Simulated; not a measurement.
# Where Si_Sn puts its levels in the gap of SnO2 (P4_2/mnm)

Wanted: the transition levels of a substitutional impurity in SnO2 (P4_2/mnm), from a cell of 72 host atoms with 1 Sn taken out and 1 Si put in.

Program: an electronic-structure code. Level of theory: place-levels on r2SCAN runs: charge-transition levels and formation energies with image-charge correction and potential alignment at the atomic sites; PAW set soft_1. Results are calculated unless marked as measured.

The experiments to compare with:

“Study on the Photocatalytic Properties of Flower-Shaped SnO2” (2022, pmc:9565917) quotes from earlier work for SnO2, rutile (bulk crystal): band gap (experimental gap quoted from earlier work) 3.6 eV [literature value quoted in passing in the paper's theory part; sample, method and …].

**1. Set-up**

The cell holds 72 atoms: 23 Sn, 48 O and 1 Si. Its edges and angles: a = 9.516 Å, b = 9.516 Å, c = 9.602 Å, α = 90.0°, β = 90.0°, γ = 90.0°. It derives from SnO2 (space group P4_2/mnm). Nearest the centre at fractional (0.500, 0.500, 0.667): Si68 at 0.00 Å, O71 at 2.06 Å, O18 at 2.06 Å, O28 at 2.07 Å, O45 at 2.07 Å, O34 at 2.07 Å, O51 at 2.07 Å, Sn62 at 3.20 Å.

Structure file:

```xyz
72
Lattice="9.5155 0.0000 0.0000 0.0000 9.5155 0.0000 0.0000 0.0000 9.6020" Properties=species:S:1:pos:R:3 pbc="T T T"
Sn    2.3789    2.3789    1.6003
Sn    0.0000    0.0000    0.0000
O     0.9233    3.8345    1.6003
O     3.8345    0.9233    1.6003
O     1.4556    1.4556    0.0000
O     3.3022    3.3022    0.0000
Sn    2.3789    2.3789    4.8010
Sn    0.0000    0.0000    3.2007
O     0.9233    3.8345    4.8010
O     3.8345    0.9233    4.8010
O     1.4556    1.4556    3.2007
O     3.3022    3.3022    3.2007
Sn    2.3789    2.3789    8.0017
Sn    0.0000    0.0000    6.4014
O     0.9233    3.8345    8.0017
O     3.8345    0.9233    8.0017
O     1.4556    1.4556    6.4014
O     3.3022    3.3022    6.4014
Sn    2.3789    7.1366    1.6003
Sn    0.0000    4.7578    0.0000
O     0.9233    8.5922    1.6003
O     3.8345    5.6810    1.6003
O     1.4556    6.2134    0.0000
O     3.3022    8.0599    0.0000
Sn    2.3789    7.1366    4.8010
Sn    0.0000    4.7578    3.2007
O     0.9233    8.5922    4.8010
O     3.8345    5.6810    4.8010
O     1.4556    6.2134    3.2007
O     3.3022    8.0599    3.2007
Sn    2.3789    7.1366    8.0017
Sn    0.0000    4.7578    6.4014
O     0.9233    8.5922    8.0017
O     3.8345    5.6810    8.0017
O     1.4556    6.2134    6.4014
O     3.3022    8.0599    6.4014
Sn    7.1366    2.3789    1.6003
Sn    4.7578    0.0000    0.0000
O     5.6810    3.8345    1.6003
O     8.5922    0.9233    1.6003
O     6.2134    1.4556    0.0000
O     8.0599    3.3022    0.0000
Sn    7.1366    2.3789    4.8010
Sn    4.7578    0.0000    3.2007
O     5.6810    3.8345    4.8010
O     8.5922    0.9233    4.8010
O     6.2134    1.4556    3.2007
O     8.0599    3.3022    3.2007
Sn    7.1366    2.3789    8.0017
Sn    4.7578    0.0000    6.4014
O     5.6810    3.8345    8.0017
O     8.5922    0.9233    8.0017
O     6.2134    1.4556    6.4014
O     8.0599    3.3022    6.4014
Sn    7.1366    7.1366    1.6003
Sn    4.7578    4.7578    0.0000
O     5.6810    8.5922    1.6003
O     8.5922    5.6810    1.6003
O     6.2134    6.2134    0.0000
O     8.0599    8.0599    0.0000
Sn    7.1366    7.1366    4.8010
Sn    4.7578    4.7578    3.2007
O     5.6810    8.5922    4.8010
O     8.5922    5.6810    4.8010
O     6.2134    6.2134    3.2007
O     8.0599    8.0599    3.2007
Sn    7.1366    7.1366    8.0017
Si    4.7578    4.7578    6.4014
O     5.6810    8.5922    8.0017
O     8.5922    5.6810    8.0017
O     6.2134    6.2134    6.4014
O     8.0599    8.0599    6.4014
```

Known beforehand: the electronic dielectric constant, (4.60, 4.60, 4.91), and the static one, (13.48, 13.48, 10.42), from a response run on this crystal (DFPT, PBEsol) at that run's own cell.

The cell's shortest repeat is 9.5 Å.

**2. The runs of each charge state**

Levels follow from differences of total energies between charge states, each relaxed by itself.

Random displacements of about 0.05 Å break the site symmetry at the start, so that the relaxation can reach a distorted minimum if there is one. Forces are taken at one point at (¼, ¼, ¼). The cell holds 1 electron more than the neutral one, with a uniform background that keeps it neutral on the whole. The electron count is odd, so at least one spin is unpaired; this run locks the moment at 1 μB.

The sampling was tested on the host first: at the k-points planned (1x1x1 shifted 0.25 0.25 0.25) its energy lies 0.000 eV an atom from the dense-mesh value, under the bound of 0.02 eV set for this test; that bounds the host's error, not the defect's.

One state's input; the others differ in charge, spin, start and seed, and in occupations where the table says so.

Input file qm1_M1.relax/input.yaml:

```yaml
crystal:
  lattice:
    - [4.75775154, 0.0, 0.0]
    - [0.0, 4.75775154, 0.0]
    - [0.0, 0.0, 3.20068146]
  atoms:
    - { symbol: Sn, position: [0.5, 0.5, 0.5] }
    - { symbol: Sn, position: [0.0, 0.0, 0.0] }
    - { symbol: O, position: [0.19405723, 0.80594277, 0.5] }
    - { symbol: O, position: [0.80594277, 0.19405723, 0.5] }
    - { symbol: O, position: [0.30594277, 0.30594277, 0.0] }
    - { symbol: O, position: [0.69405723, 0.69405723, 0.0] }
  supercell: [2, 2, 3]
  defects: [{ substitution: { at: 67, symbol: Si } }]
total_charge: -1
basis:
  ecutwfc: 500
  xc_grid: 2
hamiltonian:
  xc: r2scan
  pseudopotentials: { kind: paw, paw: { folder: soft_1 } }
kpoints:
  mp_grid: { grid: [1, 1, 1], shift: [0.25, 0.25, 0.25] }
magnetization:
  spin_polarized: true
  initial_magnetization: 1
  spin_locking: { lock_magnetization: hard }
scf:
  occupations: { method: fixed }
  max_iter: 100
output:
  forces: true
  charged_corrections: { epsilon: [4.6, 4.6, 4.91], static_epsilon: [13.48, 13.48, 10.42] }
relax:
  f_tol: 0.02
  max_steps: 80
  random_displacement: { amplitude: 0.05, seed: 875 }
checkpoint:
  write: "../qm1_M1.relax.run"
  compress: false
  write_wavefunctions: true
  write_every: 100000
```

Run with:

```
dft run input.yaml --threads 4 --pin off --max-ram 15073MiB --backend cpu --events-out ev --progress --plain --runs-dir out
```

The relaxed structure is kept and the sampling changed to a 2×2×2 shifted mesh.

The run of this state that the levels use, under r2SCAN:

Input file qm1_M1.point/input.yaml:

```yaml
crystal:
  checkpoint: "../qm1_M1.relax.run"
  host: checkpoint
total_charge: -1
basis:
  ecutwfc: 500
  xc_grid: 2
hamiltonian:
  xc: r2scan
  pseudopotentials: { kind: paw, paw: { folder: soft_1 } }
kpoints:
  mp_grid: { grid: [2, 2, 2], shift: [0.5, 0.5, 0.5] }
magnetization:
  spin_polarized: true
  initial_magnetization: 1
  spin_locking: { lock_magnetization: hard }
scf:
  occupations: { method: fermi_dirac, width: 0.01 }
  max_iter: 100
output:
  forces: true
  eigenvalues: true
  charged_corrections:
    epsilon: [4.6, 4.6, 4.91]
    static_epsilon: [13.48, 13.48, 10.42]
    defect_position: [0.5, 0.5, 0.666667]
  eigenstates: { localisation: true }
  populations: true
  efg: {}
  band_densities: [{ bands: [v1, v1] }, { bands: [c1, c1] }]
  write_density: true
  write_potential: true
  volumetric_format: npy
checkpoint:
  read: "../qm1_M1.relax.run"
  write: "../qm1_M1.point.run"
  compress: false
  write_wavefunctions: false
  write_every: 100000
```

Relaxations under r2SCAN at one point at (¼, ¼, ¼); times on 4 threads of Arm Neoverse V2, shared host:

```
charge  moment (μB)  occupations    outcome  steps  largest displacement against the far atoms (Å)     time
    −1            1        fixed  converged      6                                            0.22  5.4 min
     0            0        fixed  converged      6                                            0.22  2.6 min
    +1            1        fixed  converged      6                                            0.24  6.1 min
```

Single points under r2SCAN at a 2×2×2 shifted mesh; times on 4 threads of Arm Neoverse V2, shared host:

| charge | moment (μB) | occupations | outcome | time |
| --- | --- | --- | --- | --- |
| −1 | 1 | fermi-dirac | converged | 6.1 min |
| 0 | 0 | fermi-dirac | converged | 56 s |
| +1 | 1 | fermi-dirac | converged | 5.7 min |

Distances (Å) from Si68 to the nearest atoms after relaxation with r2SCAN:

```csv
charge,moment (μB),1.,2.,3.,4.,5.,6.
−1,1,O 1.85,O 1.85,O 1.85,O 1.85,O 1.88,O 1.88
0,0,O 1.85,O 1.85,O 1.85,O 1.85,O 1.88,O 1.88
+1,1,O 1.84,O 1.84,O 1.84,O 1.84,O 1.85,O 1.85
```

**3. Levels against the band edges, r2SCAN**

A charged cell interacts with its images and the background, and its potential has another zero than the host's. place-levels removes the first by a point-charge model, screened by the static dielectric constant since the ions have relaxed around the charge, and the second by comparing potentials at atoms far from the defect.

The host is a run of the defect-free crystal in the same cutoffs, grids and k-points, so that basis and sampling errors cancel in part in the differences. The host is run in a cell of 6 atoms on a matching mesh. Its band edges are searched through the zone by a band path, so the gap is smaller than, or equal to, that on the mesh. Chemical potentials are energies per atom of Sn (alpha-Sn (diamond)) and Si (diamond), run with the same functional and cutoff.

Input file levels.point.yaml:

```yaml
host:
  run: host.point.run
states: [qm1_M1.point.run, q0.point.run, qp1_M1.point.run]
geometry_from:
  qm1_M1.point.run: qm1_M1.relax.run
  q0.point.run: q0.relax.run
  qp1_M1.point.run: qp1_M1.relax.run
  host.point.run: host.relax.run
chemical_potentials:
  Sn:
    energy: -6038.703821
    dataset: <sha256 of the dataset>
  Si:
    energy: -639.06578
    dataset: <sha256 of the dataset>
epsilon: [4.6, 4.6, 4.91]
static_epsilon: [13.48, 13.48, 10.42]
vertical:
  - { from: qm1_M1.point.run, to: qm1_M1.point_neutral.run }
  - { from: qp1_M1.point.run, to: qp1_M1.point_neutral.run }
```

Run with:

```
dft place-levels levels.point.yaml -- --threads 4 --pin off --max-ram 15073MiB
```

Numbers of over 12 decimals in the logs are rounded to 6 here.

The log of the run:

```text
[... repeated set-up lines and file paths are left out, and long positions are rounded to six places ...]
(+1/0) 0.013 eV beneath the valence edge (-0.085 eV without the band-filling correction), in the valence band
(0/-1) 1.810 eV above the valence edge (+2.868 eV without the band-filling correction), in the conduction band
formation energy of charge +1: -1.540 eV with the Fermi level at the valence edge
formation energy of charge 0: -1.554 eV with the Fermi level at the valence edge
formation energy of charge -1: +0.257 eV with the Fermi level at the valence edge
vertical -1 to 0: no energy, since no alignment is typed
  the change from vertical[0].from (qm1_M1.point.run) to vertical[0].to (qm1_M1.point_neutral.run): by its potential at epsilon [4.6, 4.6, 4.91] it stands at 0.001 0.999 0.167, with an rms radius of about 7.4 Å (4.4 4.5 3.9 Å across the planes of the cell's [...]
vertical +1 to 0: no energy, since no alignment is typed
  the change from vertical[1].from (qp1_M1.point.run) to vertical[1].to (qp1_M1.point_neutral.run): by its potential at epsilon [4.6, 4.6, 4.91] it stands at 0.500 0.500 0.667, with an rms radius of about 2.7 Å (1.6 1.6 1.4 Å across the planes of the cell's [...]
  edges by r2scan, gap 1.795 eV; the host is sampled to repeats of 26.91 Å
  the defect's cells are sampled to repeats of 26.91 Å, like sampling
  charge +1: -166841.5810 eV with its correction of -0.111 eV, at epsilon [13.48, 13.48, 10.42], aligned at sites: -0.2828 eV, mean over 37 atomic sites at or beyond 4.76 Å from the defect at [0.5000, 0.5000, 0.6667], with +0.000000 for the charge's moments [...]
  charge 0: +0.000 eV for its dipole among its images, +0.000 omitted
  charge -1: -166820.9310 eV with its correction of +0.316 eV, at epsilon [13.48, 13.48, 10.42], aligned at sites: -0.1441 eV, mean over 37 atomic sites at or beyond 4.76 Å from the defect at [0.5000, 0.5000, 0.6667], with +0.000000 for the charge's moments [...]
  of states[2] (qp1_M1.point.run): a band-filling correction moves a carrier to the host's band edge, which changes its energy by -0.072 eV; its displacements don't fall off away from the defect: farther atoms stand 0.01 Å off the host's places. [...]
  of states[1] (q0.point.run): its displacements don't fall off away from the defect: farther atoms stand 0.015 Å off the host's places. [...]
  of states[0] (qm1_M1.point.run): it parts from the run at its places by a charge that spreads by about 4.5 Å along one vector (1.6 Å or more is wide), by its potential at epsilon [4.6, 4.6, 4.91], taken for that of held ions (one typed too small widens it), [...]
  of vertical[0].from (qm1_M1.point.run): its displacements don't fall off away from the defect: farther atoms stand 0.015 Å off the host's places. [...]
  of vertical[0].to (qm1_M1.point_neutral.run): its displacements don't fall off away from the defect: farther atoms stand 0.015 Å off the host's places. [...]
  of vertical[1].from (qp1_M1.point.run): its displacements don't fall off away from the defect: farther atoms stand 0.01 Å off the host's places. [...]
  of vertical[1].to (qp1_M1.point_neutral.run): its displacements don't fall off away from the defect: farther atoms stand 0.01 Å off the host's places. [...]
```

It took 0.31 s on 4 threads of Arm Neoverse V2, shared host.

Levels between the charges placed, in eV above the valence top:

```
        gap (eV)  (+1/0)  (0/−1)
r2SCAN      1.80   -0.01    1.81
```

Corrections by state:

```csv
charge,moment (μB),image terms and alignment (eV),band filling (eV),ε used,"over the lowest of its charge, as the program ranks them, band filling apart (eV)"
+1,1.0,-0.111,-0.072,"principal values (10.42, 13.48, 13.48)",0.000
0,0.0,0.000,-,-,0.000
−1,1.0,0.316,-1.057,"principal values (10.42, 13.48, 13.48)",0.000
```

The charged structures listed were also run neutral, and place-levels reads from each pair, by the potential or the spins, how wide the charge is by which they differ; that can be the carrier of either run.

```csv
charge,rms radius (Å),spread where it is widest against the cell (Å),wide from (Å),reading
+1,2.7,1.63,1.65,narrow
−1,7.4,4.45,1.65,wide
```

The neutral runs of these pairs need not share the spin of the lowest neutral state, and very wide values only mean spread over the cell.

From the program's caveats on the states, each cut to its opening words:

- charge +1 (1 μB): a band-filling correction moves a carrier to the host's band edge, which changes its energy by -0.072 eV
- charge +1 (1 μB): its displacements don't fall off away from the defect: farther atoms stand 0.01 Å off the host's places
- charge +1 (1 μB), −1 (1 μB): flagged: stability check not made
- charge 0, −1 (1 μB): its displacements don't fall off away from the defect: farther atoms stand 0.015 Å off the host's places
- charge −1 (1 μB): it parts from the run at its places by a charge that spreads by about 4.5 Å along one vector (1.6 Å or more is wide), by its potential at epsilon [4.6, 4.6, [...]
- charge −1 (1 μB): a band-filling correction moves a carrier to the host's band edge, which changes its energy by -1.057 eV
- charge −1 (1 μB): its alignment with the host at atomic sites is doubtful: the mean over the far sites moves by -0.0762 eV from their farther parts to their nearer, more than [...]

Formation energies (eV), elemental references (Δμ(Sn) = 0.00 eV, Δμ(Si) = 0.00 eV):

| charge | Fermi level at the valence top | at the conduction bottom |
| --- | --- | --- |
| +1 | -1.54 | 0.26 |
| 0 | -1.55 | -1.55 |
| −1 | 0.26 | -1.54 |

**4. The same at the relaxations' own k-points**

The relaxations' own energies give the levels at their sampling, for comparison.

Input file levels.relax_mesh.yaml:

```yaml
host:
  run: host.relax.run
states: [qm1_M1.relax.run, q0.relax.run, qp1_M1.relax.run]
chemical_potentials:
  Sn:
    energy: -6038.703821
    dataset: <sha256 of the dataset>
  Si:
    energy: -639.06578
    dataset: <sha256 of the dataset>
```

Run with:

```
dft place-levels levels.relax_mesh.yaml -- --threads 4 --pin off --max-ram 15073MiB
```

The log of the run:

```text
[...]
formation energy of charge +1: -1.541 eV with the Fermi level at the valence edge
formation energy of charge 0: -1.556 eV with the Fermi level at the valence edge
formation energy of charge -1: +0.255 eV with the Fermi level at the valence edge
  edges by r2scan, gap 1.795 eV; the host is sampled to repeats of 13.46 Å
[... the lines on each state left out ...]
```

Run time: 0.1 s. Hardware: 4 threads.

Levels between neighbouring charges, in eV above the valence top:

```
                        gap (eV)  (+1/0)  (0/−1)
one point at (¼, ¼, ¼)      1.80   -0.01    1.81
  a 2×2×2 shifted mesh      1.80   -0.01    1.81
```

Going from one point at (¼, ¼, ¼) to a 2×2×2 shifted mesh moves formation energies against the elements by up to 0.00 eV; band-filling terms, which differ between samplings, are in these energies.

**5. Outcome**

| Quantity | Value |
| --- | --- |
| gap of the host | 1.80 eV (r2SCAN) |
| level (plus 1/0) | 0.01 eV below the valence top (-0.09 eV above the valence top without the band-filling term) |
| level (0/minus 1) | 1.81 eV above the valence top, past the conduction bottom (2.87 eV above the valence top without the band-filling term) |
| lowest of the charges placed, just above the valence top (0.02 eV) | 0 |
| lowest of the charges placed, just below the conduction bottom (0.02 eV) | 0 |
| lowest formation energy at mid-gap of the charges run, elemental references | -1.55 eV |

What this shows: Of the charges placed (−1, 0 and +1), 0 is the lowest from 0.02 eV above the valence top to 0.02 eV below the conduction bottom, a gap of 1.80 eV. States placed: +1 at 1 μB; 0 at 0 μB; −1 at 1 μB. Other spin states or structures, where not listed, weren't placed. The program finds carriers beyond a band edge of the host and adds a band-filling term at charge −1 (-1.06 eV) and +1 (-0.07 eV); steps to such a charge show no bound level, and a defect level inside a band would be read the same way. Si is taken at its element; compounds, which aren't counted here, bound the chemical potentials and would shift these formation energies. The lowest formation energy (elemental references) is negative across the gap, so the defect would form by itself: these chemical potentials lie beyond what competing compounds allow, or the host is unstable against it. Going from one point at (¼, ¼, ¼) to a 2×2×2 shifted mesh moves formation energies against the elements by up to 0.00 eV; band-filling terms, which differ between samplings, are in these energies. The program doubts the alignment of potentials for at least one state, a sign that the cell is small. Limits: r2SCAN makes the gap too small and tends to spread out bound carriers; where a gas molecule sets a chemical potential or the host's formation energy, its binding is uncorrected; spin–orbit coupling, which can matter with heavy atoms, is left out.

Computed beside measured:

| quantity | measured | r2SCAN |
| --- | --- | --- |
| band gap (least gap of the host) (eV) | 3.6 | 1.80 (-1.80 eV) |

Measured values from pmc:9565917 (2022).

**Verdict.** The band gap is off by -1.80 eV. Local and semilocal functionals usually give gaps below the measured ones. Spin-orbit coupling, left out here, can change the gap with such heavy elements. Zero-point and thermal motion shift the measured gap.

[Logs are printed without paths, hosts, clocks, repeated set-up lines and the standing remarks that a program may print on its own settings, such as how far it seeks lower states.]

[Hosts, paths, dates, database ids (printed as entryN), source tags and the programs' standing remarks are cut or masked in the printed files.]

[Where a table of states has a column of steps, it counts the stored structures, which are thinned; the runs took as many ionic steps or more.]

[A defect's name tells the site on which it was built; relaxed atoms can leave that site.]

[For some hosts the program warned that the k-mesh of the response run may be too coarse for force constants and the static dielectric constant; such warnings are not shown here.]
